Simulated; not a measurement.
# Magnetic state of Mn3ZnN from several starts, part 2 of 2

Aim: find out whether Mn3ZnN carries moments, and which collinear order costs least.

Plane-wave spin-polarised DFT; first run at PBEsol; each input names its own settings.

So far, largest site moment (μB): step 2 (run 1 (ferro +++)) 2.01; step 3 (ferrimagnetic, start moments [3.5, 3.5, -3.5, 0.0, 0.0] μB …) 2.46.

## (4) Run 3 (antiferro q=(0,0,1/2) +−+−+−)

Level of this step: PBEsol; plane-wave spin-polarised DFT, collinear, PAW, self-consistent single point; PAW set soft_1.

Wavevectors q are in fractions of the reciprocal vectors of the first cell as typed.

The cell is doubled to 10 atoms to hold this order.

input.yaml reads:

```yaml
crystal:
  lattice:
    - [3.902, 0.0, 0.0]
    - [0.0, 3.902, 0.0]
    - [0.0, 0.0, 7.804]
  atoms:
    - { symbol: Mn, position: [0.0, 0.5, 0.25], spin: 3.5 }
    - { symbol: Mn, position: [0.0, 0.5, 0.75], spin: -3.5 }
    - { symbol: Mn, position: [0.5, 0.0, 0.25], spin: 3.5 }
    - { symbol: Mn, position: [0.5, 0.0, 0.75], spin: -3.5 }
    - { symbol: Mn, position: [0.5, 0.5, 0.0], spin: 3.5 }
    - { symbol: Mn, position: [0.5, 0.5, 0.5], spin: -3.5 }
    - { symbol: Zn, position: [0.0, 0.0, 0.0] }
    - { symbol: Zn, position: [0.0, 0.0, 0.5] }
    - { symbol: "N", position: [0.5, 0.5, 0.25] }
    - { symbol: "N", position: [0.5, 0.5, 0.75] }
magnetization:
  spin_polarized: true
kpoints:
  mp_grid: { grid: [10, 10, 5] }
hamiltonian:
  xc: pbesol
  pseudopotentials: { kind: paw, paw: { folder: soft_1 }, xc_functional: pbe }
scf:
  occupations: { method: fermi_dirac, width: 0.1 }
  lower_state_search: "off"
checkpoint:
  write: ground.run
  compress: false
  write_wavefunctions: false
  write_every: 100000
```

Launch:

```sh
$ dft run input.yaml --threads 4 --pin off --max-ram 8192MiB --backend cpu --events-out ev --progress --plain --runs-dir out
```

Numbers of over 12 decimals in the logs are rounded to 6 here.

The log of the run:

```text
[...]
Crystal: 10 atoms, lattice volume = 118.821 Å³
Basis set: ecut = 420 eV, 2355 PW (Γ)
Bands: 87, of which v1, the nominal top of the filled ones, is band 62 counted from 1 (61 counted from 0)
Symmetry: 8 space group operations
[...]
k-points: 63 of 500 (time reversal used)
[...]
Starting moments: Σ|m| = 21 μB on 6 of 10 sites
[...]
Per-site moments (μB) at R_I (Å): [(2.241712, 0.804788), (-2.241712, 0.804788), (2.241712, 0.804788), (-2.241712, 0.804788), (2.016726, 0.804788), (-2.016726, 0.804787), (-0.026609, 1.138141), (0.026609, 1.138141), (-0.062640, 0.804788), (0.062640, 0.804787)]
Free energy (F): -30533.418043 eV
[...]
Internal energy: -30533.069579 eV  (E = F + TS)
E sigma→0 (E₀):  -30533.243811 eV
Entropy (-TS):   -0.348464 eV (-34.846 meV/atom)
Fermi energy:    14.796945 eV
[...]
[key lines of the parts left out:]
SCF converged after 18 iterations
Magnetization: 0.0000 μB (62.0000 up, 62.0000 down)
```

Wall time 35 s (4 threads of Arm Neoverse V1, shared host); peak memory 1 GiB; 2.3 min of CPU time.

Site moment by atom:

```csv
atom,site moment (μB)
Mn1,2.24
Mn2,-2.24
Mn3,2.24
Mn4,-2.24
Mn5,2.02
Mn6,-2.02
Zn7,-0.03
Zn8,0.03
N9,-0.06
N10,0.06
```

The run ends antiferromagnetic, with moments up to 2.24 μB, 16.9 meV an atom below the first run in free energy.

## (5) Order 4, typed as antiferro q=(0,1/2,1/2) +−+−+−

A self-consistent run from these starting moments shows which magnetic state they lead to.

The cell is doubled to 10 atoms to hold this order.

This run holds the same structure in another cell (b 3.902 → 7.804 Å, c 7.804 → 5.518 Å, α 90.0 → 45.0°).

input.yaml, the sections that differ from step 4:

```yaml
crystal:
  lattice:
    - [3.902, 0.0, 0.0]
    - [0.0, 7.804, 0.0]
    - [0.0, 3.902, 3.902]
  atoms:
    - { symbol: Mn, position: [0.0, 0.0, 0.5], spin: 3.5 }
    - { symbol: Mn, position: [0.0, 0.5, 0.5], spin: -3.5 }
    - { symbol: Mn, position: [0.5, 0.75, 0.5], spin: 3.5 }
    - { symbol: Mn, position: [0.5, 0.25, 0.5], spin: -3.5 }
    - { symbol: Mn, position: [0.5, 0.25, 0.0], spin: 3.5 }
    - { symbol: Mn, position: [0.5, 0.75, 0.0], spin: -3.5 }
    - { symbol: Zn, position: [0.0, 0.0, 0.0] }
    - { symbol: Zn, position: [0.0, 0.5, 0.0] }
    - { symbol: "N", position: [0.5, 0.0, 0.5] }
    - { symbol: "N", position: [0.5, 0.5, 0.5] }
kpoints:
  mp_grid: { grid: [10, 5, 10] }
# magnetization, hamiltonian, scf, checkpoint: as in step 4
```

The log of the run:

```text
[...]
Crystal: 10 atoms, lattice volume = 118.821 Å³
Basis set: ecut = 420 eV, 2369 PW (Γ)
Bands: 87, of which v1, the nominal top of the filled ones, is band 62 counted from 1 (61 counted from 0)
Symmetry: 4 space group operations
[...]
k-points: 108 of 500 (time reversal used)
[...]
Starting moments: Σ|m| = 21 μB on 6 of 10 sites
[...]
Per-site moments (μB) at R_I (Å): [(2.385893, 0.804788), (-2.385893, 0.804788), (1.935001, 0.804788), (-1.935001, 0.804787), (1.935001, 0.804788), (-1.935001, 0.804788), (0.00369147, 1.138141), (-0.00369147, 1.138141), (-0.022808, 0.804788), (0.022808, 0.804787)]
Free energy (F): -30533.576584 eV
[...]
Internal energy: -30533.261597 eV  (E = F + TS)
E sigma→0 (E₀):  -30533.419090 eV
Entropy (-TS):   -0.314987 eV (-31.499 meV/atom)
Fermi energy:    14.807170 eV
[...]
[key lines of the parts left out:]
SCF converged after 17 iterations
Magnetization: 0.0000 μB (62.0000 up, 62.0000 down)
```

It took 61 s on 4 threads; peak memory 1.4 GiB.

The run ends antiferromagnetic, with moments up to 2.39 μB, 32.8 meV an atom below the first run in free energy.

## (6) Run 5 (antiferro q=(0,0,1/2) +−−++−)

This order needs a doubled cell of 10 atoms.

input.yaml, the sections that differ from step 5:

```yaml
crystal:
  lattice:
    - [3.902, 0.0, 0.0]
    - [0.0, 3.902, 0.0]
    - [0.0, 0.0, 7.804]
  atoms:
    - { symbol: Mn, position: [0.0, 0.5, 0.25], spin: 3.5 }
    - { symbol: Mn, position: [0.0, 0.5, 0.75], spin: -3.5 }
    - { symbol: Mn, position: [0.5, 0.0, 0.25], spin: -3.5 }
    - { symbol: Mn, position: [0.5, 0.0, 0.75], spin: 3.5 }
    - { symbol: Mn, position: [0.5, 0.5, 0.0], spin: 3.5 }
    - { symbol: Mn, position: [0.5, 0.5, 0.5], spin: -3.5 }
    - { symbol: Zn, position: [0.0, 0.0, 0.0] }
    - { symbol: Zn, position: [0.0, 0.0, 0.5] }
    - { symbol: "N", position: [0.5, 0.5, 0.25] }
    - { symbol: "N", position: [0.5, 0.5, 0.75] }
kpoints:
  mp_grid: { grid: [10, 10, 5] }
# magnetization, hamiltonian, scf, checkpoint: as in step 5
```

The log of the run:

```text
[...]
Crystal: 10 atoms, lattice volume = 118.821 Å³
Basis set: ecut = 420 eV, 2355 PW (Γ)
Bands: 87, of which v1, the nominal top of the filled ones, is band 62 counted from 1 (61 counted from 0)
Symmetry: 8 space group operations
[...]
k-points: 63 of 500 (time reversal used)
[...]
Starting moments: Σ|m| = 21 μB on 6 of 10 sites
[...]
Free energy (F): -30533.671104 eV
[...]
Internal energy: -30533.402481 eV  (E = F + TS)
E sigma→0 (E₀):  -30533.536793 eV
Entropy (-TS):   -0.268624 eV (-26.862 meV/atom)
Fermi energy:    14.853545 eV
[...]
[key lines of the parts left out:]
SCF converged after 17 iterations
Magnetization: 0.0000 μB (62.0000 up, 62.0000 down)
```

Wall time 32 s (4 threads); peak memory 1 GiB; 2.1 min of CPU time.

The run ends antiferromagnetic, with moments up to 2.34 μB, 42.2 meV an atom below the first run in free energy.

## (7) Ranking

Lowest of the starts tried; no proof of the ground state. Ranking, by row:

```csv
typed order,final state,order kept,energy over the lowest (meV an atom),energy (meV a magnetic atom),largest moment (μB),net moment (μB a cell),atoms
"antiferro q=(0,0,1/2) +--++-",antiferromagnetic,yes,0,0,2.343,0,10
"antiferro q=(0,1/2,1/2) +-+-+-",antiferromagnetic,yes,9.452,15.75,2.386,0,10
ferri ++-,ferrimagnetic,yes,18.92,31.53,2.457,0.979,5
"antiferro q=(0,0,1/2) +-+-+-",antiferromagnetic,yes,25.31,42.18,2.242,0,10
ferro +++,ferromagnetic,yes,42.22,70.37,2.012,6.686,5
```

## (8) Results

| Quantity | Value |
| --- | --- |
| lowest state found | antiferromagnetic (typed antiferro q=(0,0,1/2) +−−++−) |
| largest site moment in that state | 2.34 μB |
| net moment a cell in that state | 0 μB |
| next state | antiferromagnetic, 15.8 meV a magnetic atom higher |

What this shows: Of the runs that finished, the antiferromagnetic state from the start «antiferro q=(0,0,1/2) +−−++−» lies lowest, with moments up to 2.34 μB, 16 meV a magnetic atom below the next, another antiferromagnetic state. These are free energies at a smearing of 0.1 eV; extrapolated to zero width the step to the next state is 19.6 meV a magnetic atom.

What this leaves open: Only free energies at a smearing of 0.1 eV are compared; with states at the Fermi level the differences shift at zero width. Only 5 distinct end states were reached, which is no proof of the ground state: further patterns and wavevectors are not in the ranking. The cell is a database entry; whether it is the phase that this substance takes at low temperature was not checked, so the results belong to this structure alone. The program's own search for lower states was off in the run that this rests on.

[Logs and program files are shortened in this print: banners, set-up blocks, solver, clock and traceback lines can be left out without a mark of their own.]

[Logs are printed without paths, hosts, clocks, repeated set-up lines and the standing remarks that a program may print on its own settings, such as how far it seeks lower states.]

[Hosts, paths, dates, database ids (printed as entryN), source tags and the programs' standing remarks are cut or masked in the printed files.]

[Where a cell is said to come from a database of computed structures, the database is the Materials Project.]
